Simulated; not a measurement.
# RbS3F (model structure): second-harmonic generation and kin

Aim: the second-order susceptibility of RbS3F (model structure), which has no centre of inversion. The structure is a model built here, which may or may not match a known phase. It was built so: All Cl replaced by F and O replaced by S in the R3m structure of RbClO3.

Calculated with an electronic-structure code; DFT, PBE, plane-wave PAW, default files, scalar-relativistic, independent-particle optical response without local fields.

## (1) Set-up

The structure is trigonal, space group R3m (No. 160). Conventional cell: a = 6.851 Å, b = 6.851 Å, c = 9.191 Å, α = 90.00°, β = 90.00°, γ = 120.00°. Nearest to Rb lie 9 S at 3.46 to 3.50 Å. Nearest to S lie 1 F at 1.66 Å. Nearest to F lie 3 S at 1.66 Å. All Cl replaced by F and O replaced by S in the R3m structure of RbClO3. Farther neighbours and most contacts between anions are not listed.

## (2) Relaxation

Spectra hang on bond lengths, so the cell is first brought to its minimum.

This step: DFT, PBE, plane-wave PAW, default files, scalar-relativistic, relaxation.

input.yaml

```yaml
crystal:
  lattice:
    - [3.42557846, 1.97775865, 3.06382718]
    - [-3.42557846, 1.97775865, 3.06382718]
    - [0.0, -3.95551729, 3.06382718]
  atoms:
    - { symbol: Rb, position: [0.0, 0.0, 0.0] }
    - { symbol: S, position: [0.1389, 0.5277, 0.5277] }
    - { symbol: S, position: [0.5277, 0.5277, 0.1389] }
    - { symbol: S, position: [0.5277, 0.1389, 0.5277] }
    - { symbol: F, position: [0.4668, 0.4668, 0.4668] }
kpoints:
  mp_grid: { grid: [5, 5, 5] }
scf:
  occupations: { method: fermi_dirac, width: 0.05 }
hamiltonian:
  xc: pbe
  pseudopotentials: { kind: paw }
output:
  forces: true
  stress: true
relax:
  f_tol: 0.02
  max_steps: 50
  cell: {}
```

Command:

```sh
dft run input.yaml --threads 2 --pin off --max-ram 5120MiB --backend cpu --events-out ev --progress --plain --runs-dir out
```

Numbers of over 12 decimals in the logs are rounded to 6 here.

What it wrote:

```text
Engine: dft, aarch64-unknown-linux-gnu
Pseudopotentials: kind: paw
Pseudopotential: Rb, paw, valence charge 9, recommended cutoff 420 eV (normal), Rb.paw
Pseudopotential: S, paw, valence charge 6, recommended cutoff 420 eV (normal), S.paw
Pseudopotential: F, paw, valence charge 7, recommended cutoff 420 eV (normal), F.paw
Functional definition: PBE
  parameter kappa = 0.804
[...]
cell:  # Å, volume = 129.9670 Å³
    - [3.415105, 1.971712, 3.216876]
    - [-3.415105, 1.971712, 3.216876]
    - [0, -3.943424, 3.216876]
  atoms:
    - { symbol: Rb, position: [0.104458, 0.104458, 0.104458] }
    - { symbol: S, position: [-0.063621, 0.625356, 0.625356] }
    - { symbol: S, position: [0.625356, 0.625356, -0.063621] }
    - { symbol: S, position: [0.625356, -0.063621, 0.625356] }
    - { symbol: F, position: [0.369552, 0.369552, 0.369552] }
[key lines of the parts left out:]
SCF converged after 5 iterations
Free energy (F): -6782.077188 eV
Fermi energy:    3.733405 eV
P = ⅓ Tr σ = 0.0012 GPa (0.012 kbar)
```

The job ended after 42 s (2 threads of Arm Neoverse V2, shared host; peak memory 0.35 GiB).

Step by step:

| step | energy less that of the first step (eV) | largest force component (eV/Å) | pressure (GPa) | volume (Å³) |
| --- | --- | --- | --- | --- |
| 1 | 0.0000 | 7.0669 | 15.06 | 124.54 |
| 2 | -1.6769 | 4.4684 | 9.38 | 123.69 |
| 3 | -3.1262 | 1.8514 | 3.06 | 122.37 |
| 4 | -3.6306 | 1.0608 | 2.00 | 112.42 |
| 5 | -4.1606 | 0.9514 | 0.38 | 107.13 |
| 6 | -4.9362 | 1.5058 | 0.25 | 101.93 |
| 7 | -6.3822 | 2.3615 | 2.87 | 95.57 |
| 8 | -7.6282 | 0.4707 | 10.25 | 94.16 |
| 9 | -8.0460 | 0.6210 | 4.44 | 102.42 |
| 10 | -8.2489 | 0.8535 | 4.52 | 110.30 |
| 11 | -8.3972 | 0.2534 | 0.69 | 121.49 |
| 12 | -8.4173 | 0.0827 | 0.30 | 125.58 |
| 13 | -8.4212 | 0.0116 | 0.09 | 127.92 |
| 14 | -8.4211 | 0.0032 | 0.01 | 128.59 |
| 15* | -8.4257 | 0.0030 | 0.09 | 128.59 |
| 16 | -8.4255 | 0.0038 | 0.02 | 129.52 |
| 17 | -8.4253 | 0.0007 | 0.00 | 129.97 |
| 18* | -8.4262 | 0.0007 | 0.00 | 129.97 |

Relaxation steps marked * repeat the geometry before them on a plane-wave basis chosen anew for their cell, so energy and pressure can jump there.

Forces are held to the 6 operations that the run works with; a distortion that breaks them can't arise in this run.

```
conventional cell, symmetrised  before  after  change
                         a (Å)   6.851  6.830  -0.3 %
                         b (Å)   6.851  6.830  -0.3 %
                         c (Å)   9.191  9.651  +5.0 %
              volume (Å³/atom)   24.91  25.99  +4.4 %
```

The atoms that moved most (Å, as changes of fractional coordinates times the final cell):

| atom | dx | dy | dz | length |
| --- | --- | --- | --- | --- |
| S4 | 1.025 | -0.592 | -0.023 | 1.184 |
| S2 | -1.025 | -0.592 | -0.023 | 1.184 |
| S3 | 0.000 | 1.184 | -0.023 | 1.184 |
| Rb1 | 0.000 | 0.000 | 1.008 | 1.008 |
| F5 | 0.000 | 0.000 | -0.939 | 0.939 |

Final coordinates:

```cif
data_structure
_symmetry_space_group_name_H-M 'P 1'
_symmetry_Int_Tables_number 1
_cell_length_a 5.0891
_cell_length_b 5.0891
_cell_length_c 5.0891
_cell_angle_alpha 84.298
_cell_angle_beta 84.298
_cell_angle_gamma 84.298
_cell_volume 129.97
loop_
_atom_site_label
_atom_site_type_symbol
_atom_site_fract_x
_atom_site_fract_y
_atom_site_fract_z
_atom_site_occupancy
Rb1 Rb 0.10446 0.10446 0.10446 1
S2 S 0.93638 0.62536 0.62536 1
S3 S 0.62536 0.62536 0.93638 1
S4 S 0.62536 0.93638 0.62536 1
F5 F 0.36955 0.36955 0.36955 1
```

The relaxation ends with a largest force component of 7.5e-4 eV/Å and a pressure of 0.00 GPa.

## (3) Ground state and bands

First the ground state: is it a metal or has it a gap?

This step: DFT, PBE, plane-wave PAW, default files, scalar-relativistic, ground state.

input.yaml

```yaml
crystal:
  lattice:
    - [3.4151052075, 1.9717119126, 3.2168762148]
    - [-3.4151052075, 1.9717119126, 3.2168762148]
    - [0.0, -3.94342382, 3.216876218]
  atoms:
    - { symbol: Rb, position: [0.1044577181, 0.1044577181, 0.1044577181] }
    - { symbol: S, position: [-0.0636207984, 0.6253555855, 0.6253555855] }
    - { symbol: S, position: [0.6253555855, 0.6253555855, -0.0636207984] }
    - { symbol: S, position: [0.6253555855, -0.0636207984, 0.6253555855] }
    - { symbol: F, position: [0.3695519093, 0.3695519093, 0.3695519093] }
kpoints:
  mp_grid: { grid: [5, 5, 5] }
  band_path:
    path:
      - [[0.0, 0.0, 0.0], [0.5, 0.0, 0.0], [0.5, 0.41712008, -0.41712008]]
      - [[0.58287992, 0.5, 0.41712008], [0.5, 0.5, 0.5], [0.0, 0.0, 0.0], [0.45856004, 0.0, -0.45856004]]
      - [[0.54143996, 0.45856004, 0.0], [0.5, 0.5, 0.0], [0.54143996, 0.54143996, 0.41712008], [0.5, 0.5, 0.5]]
      - [[0.5, 0.0, 0.0], [0.58287992, 0.45856004, 0.45856004]]
    npoints: 7
scf:
  occupations: { method: fermi_dirac, width: 0.05 }
  n_extra_bands: 9
hamiltonian:
  xc: pbe
  pseudopotentials: { kind: paw }
output:
  forces: true
  stress: true
  populations: true
  write_bands: true
```

What it wrote:

```text
[...]
Crystal: 5 atoms, lattice volume = 129.967 Å³
Basis set: ecut = 420 eV, 2603 PW (Γ), exchange–correlation on 72×72×72 points (8 copies of the dense FFT grid, shifted against one another)
Bands: 26, of which v1, the nominal top of the filled ones, is band 17 counted from 1 (16 counted from 0)
[...]
k-points: 19 of 125 (time reversal used)
[...]
SCF 1 converged in 8 iterations: F = -6782.077188 eV  dr2 = 2.65e-9
[...]
SCF converged after 8 iterations
Free energy (F): -6782.077188 eV
[...]
Fermi energy:    3.733420 eV
[...]
```

Wall time 8.5 s (2 threads); peak memory 0.4 GiB.

This step gave:

- free energy: -6782.0772 eV
- Fermi energy: 3.733 eV
- gap by band count: 1.279 eV
- electrons: 34
- symmetry operations: 6
- pressure: 0.001186 GPa
- volume: 130.0 Å³
- gap on the path: 1.196 eV
- least direct gap on the path: 1.401 eV

There is a gap, 1.20 eV on the path. The cell is left with a pressure of 0.0 GPa after its relaxation.

## (4) Spectrum

With the density converged, the vertical transitions are summed over the zone.

This step: DFT, PBE, plane-wave PAW, default files, scalar-relativistic, independent-particle optical response without local fields.

input.yaml, the sections that differ from step 3:

```yaml
kpoints:
  mp_grid: { grid: [5, 5, 5] }
scf:
  occupations: { method: fixed }
output:
  optics:
    e_range: [0, 40]
    de: 0.05
    sigma: 0.2
    nscf_kmesh: { grid: [5, 5, 5] }
    bands: auto
# crystal, hamiltonian: as in step 3
```

What it wrote:

```text
[...]
Crystal: 5 atoms, lattice volume = 129.967 Å³
Basis set: ecut = 420 eV, 2603 PW (Γ)
Bands: 22, of which v1, the nominal top of the filled ones, is band 17 counted from 1 (16 counted from 0)
Symmetry: 6 space group operations
[...]
k-points: 19 of 125 (time reversal used)
[...]
SCF iter   1: F=—  HF=-6782.084253 eV  |F-HF|=—  |Δ(HF+E_count)|=         —  Δρ=4.84e-3  dr2=2.45e-2  ethr=1.77e-3  ⟨swp⟩=5.0  Hψ=1863  notcnv=0  defer=50
[...]
SCF iter  10: F=-6782.077283 eV  HF=-6782.077283 eV  |F-HF|=1.82e-12  |Δ(HF+E_count)|=  1.20e-10  Δρ=6.28e-8  dr2=7.89e-12  ethr=1.00e-12  ⟨swp⟩=9.1  Hψ=1984  notcnv=0
SCF 1 converged in 10 iterations: F = -6782.077283 eV  dr2 = 7.89e-12
[...]
NSCF: frozen V_eff on 19 k-points
[...]
output.optics: what the bands over the 88 summed would add to eps1, eps2 and the energy-loss function is held between a lower and an upper bound (7 Lanczos steps). eps1, eps2 and their loss function (loss_summed_bands) are given on every row as the summed bands alone make them. Along an axis, on a row where the two bounds hold the loss function to about 1 % of the greater of itself and 0.5 % of |1/eps|, its cell (loss_completed) is given, with the completed eps1 and eps2 that it is formed of (a cell that is left empty reads nan in the table and null in the record). The two bounds hold it so along every axis on 532 of the 661 rows up to 33.000 eV; [rest of the remark cut]
SCF converged after 10 iterations
Free energy (F): -6782.077283 eV
[...]
Internal energy: -6782.077283 eV  (E = F + TS)
E sigma→0 (E₀):  -6782.077283 eV
Fermi energy:    3.086615 eV
[...]
--- Band table (eV; the first three rows and the last of 19) ---
  k-point 0: bands = [... 13 lower, 1.6039, 1.6039, 2.3099, 2.3099, 4.4768, 6.2245, 6.2245, 7.7774, ... 1 higher]
  k-point 1: bands = [... 13 lower, 1.5567, 1.6163, 2.2525, 2.5280, 4.4459, 5.8269, 6.2491, 8.2500, ... 1 higher]
  k-point 2: bands = [... 13 lower, 1.5161, 1.6457, 2.1677, 2.8850, 4.3652, 5.3920, 6.2959, 8.8560, ... 1 higher]
  k-point 18: bands = [... 13 lower, 1.5923, 1.6533, 3.0047, 3.0409, 4.7971, 5.7920, 6.0780, 8.8548, ... 1 higher]
```

Elapsed: 49 s, on 2 threads; peak memory 0.77 GiB; 97 s of CPU time.

Numbers from this step:

* electronic dielectric constant ε∞, mean over x, y and z (by symmetry where fewer were run): 4.573
* absorption onset, first axis (α over 10⁴ cm⁻¹, or the direct gap if that lies higher): 1.541 eV
* main peak of Im epsilon, first axis: 5.572 eV
* centre of weight of the strongest loss peak in the window: 21.01 eV
* photocurrent from vertical transitions in a film 500 nm thick on a perfect mirror (two passes), AM1.5G, no front reflection, all carriers collected: 24.57 mA/cm²
* least direct gap on the mesh: 1.431 eV
* bands summed: 88
* spectra valid up to: 33.01 eV
* program's estimate of the k-sum error in Im epsilon: 0.1 %
* electrons in the f-sum: 26.21

The Im ε has structure finer than the step of the table below, so its rows give means over 1 eV, whole bins alone (the curve runs from 0 to 26.5 eV). Peaks (eV: height): E ∥ x or y 3.0: 3.10, 4.1: 7.56, 5.6: 10.2, 7.8: 7.86, 9.9: 3.14, 16.6: 1.74; E ∥ z 1.5: 1.12, 7.4: 3.82, 8.2: 2.83, 10.5: 3.81, 11.6: 2.77, 14.3: 2.22, 16.6: 1.85.

The Im ε by photon energy; means over each step:

```csv
photon energy (eV),E ∥ x or y,E ∥ z
1,0.0467,0.197
2,0.355,0.560
3,1.99,0.646
4,5.46,0.441
5,3.84,0.0647
6,4.27,0.640
7,5.77,3.16
8,6.22,2.71
9,1.89,1.87
10,2.83,3.24
11,2.20,2.60
12,0.964,2.31
13,0.826,2.04
14,0.399,2.02
15,0.362,1.49
16,0.949,1.38
17,1.18,1.43
18,1.39,1.02
19,0.960,0.982
20,0.712,1.07
21,0.356,0.679
22,0.321,0.466
23,0.340,0.344
24,0.267,0.306
25,0.188,0.247
26,0.222,0.210
```

## (5) Second-order susceptibility

The static χ(2) follows from first-order wave functions by the 2n+1 theorem, local fields included.

This step: DFT, PBE, plane-wave PAW, default files, scalar-relativistic, static second-order response by perturbation theory.

Changes to input.yaml since step 4:

```diff
@@ -18,8 +18,3 @@
   pseudopotentials: { kind: paw }
-output:
-  optics:
-    e_range: [0, 40]
-    de: 0.05
-    sigma: 0.2
-    nscf_kmesh: { grid: [5, 5, 5] }
-    bands: auto
+dielectric:
+  raman: true
```

What it wrote:

```text
[...]
Crystal: 5 atoms, lattice volume = 129.967 Å³
Basis set: ecut = 420 eV, 2603 PW (Γ), exchange–correlation on 72×72×72 points (8 copies of the dense FFT grid, shifted against one another)
Bands: 22, of which v1, the nominal top of the filled ones, is band 17 counted from 1 (16 counted from 0)
[...]
k-points: 39 of 125 (irreducible under 2 space group operations, time reversal used)
[...]
SCF 1 converged in 10 iterations: F = -6782.077187 eV  dr2 = 7.51e-12
[...]
DFPT response loops at Γ: preconditioner auto → Resta (q_TF=auto, 2.182 Å⁻¹)  ε∞=6.9 (no band partly filled); β = 1.00, the filter's whole step (`scf.mixing.beta` (0.50) is not read by the response loops at its default; to damp them type it under 1.00, their step now; it binds the ground state too); Broyden in place of MSR1
[...]
Bands: 18, of which v1, the nominal top of the filled ones, is band 17 counted from 1 (16 counted from 0)
k-points: 28 of 216 (time reversal used)
[...]
SCF 1 converged in 6 iterations: F = -6782.070596 eV  dr2 = 6.01e-11
[...]
SCF converged after 10 iterations
Free energy (F): -6782.077187 eV
[...]
Fermi energy:    3.086579 eV
[...]
ε∞ (high-frequency dielectric tensor):
[...]
solved inside a basis spanned on kpoints, on 6×6×6 k-points: ε∞ is read to err by 1.1e-2, Z* by 1.1e-2 e (field_mesh: kpoints solves on kpoints); Z* is corrected for what the basis lacks
[...]
```

It took 3.3 min on 2 threads; peak memory 0.98 GiB.

This step gave:

| Quantity | Value |
| --- | --- |
| largest chi(2) component at low energy | 71.23 pm/V |

Static second-order susceptibility; symmetry ties some of these components together. Chi2, by row:

```
component  χ(2) (pm/V)  d (pm/V)
      xxy        71.23     35.62
      xxz        17.74      8.87
      yyy       -71.23    -35.62
      yyz        17.74      8.87
      zzz        62.37     31.19
```

## (6) Summary of results

```json
{
 "gap on the path": "1.20 eV",
 "least direct gap on the path": "1.40 eV",
 "electronic dielectric constant ε∞, mean over x, y and z (by symmetry where fewer were run) (independent particles)": "4.57",
 "absorption onset, first axis (α over 10⁴ cm⁻¹, or the direct gap if that lies higher)": "1.54 eV",
 "main peak of Im epsilon, first axis": "5.57 eV",
 "centre of weight of the strongest loss peak in the window, first axis": "21.0 eV",
 "photocurrent from vertical transitions in a film 500 nm thick on a perfect mirror (two passes), AM1.5G, no front reflection, all carriers collected": "24.6 mA/cm²",
 "largest chi(2) component at low energy (second-order susceptibility)": "71.2 pm/V"
}
```

The largest component at low energy is 71.2 pm/V. In the base spectrum excitons and phonon-assisted transitions are missing, and so are local fields; PBE gaps are as a rule too small, which pulls the onset down and ε∞ up. In the base run ε includes the program's bounded estimate of what the bands above those summed add.

[Logs are printed without paths, hosts, clocks, repeated set-up lines and the standing remarks that a program may print on its own settings, such as how far it seeks lower states.]

[Hosts, paths, dates, database ids (printed as entryN), source tags and the programs' standing remarks are cut or masked in the printed files.]
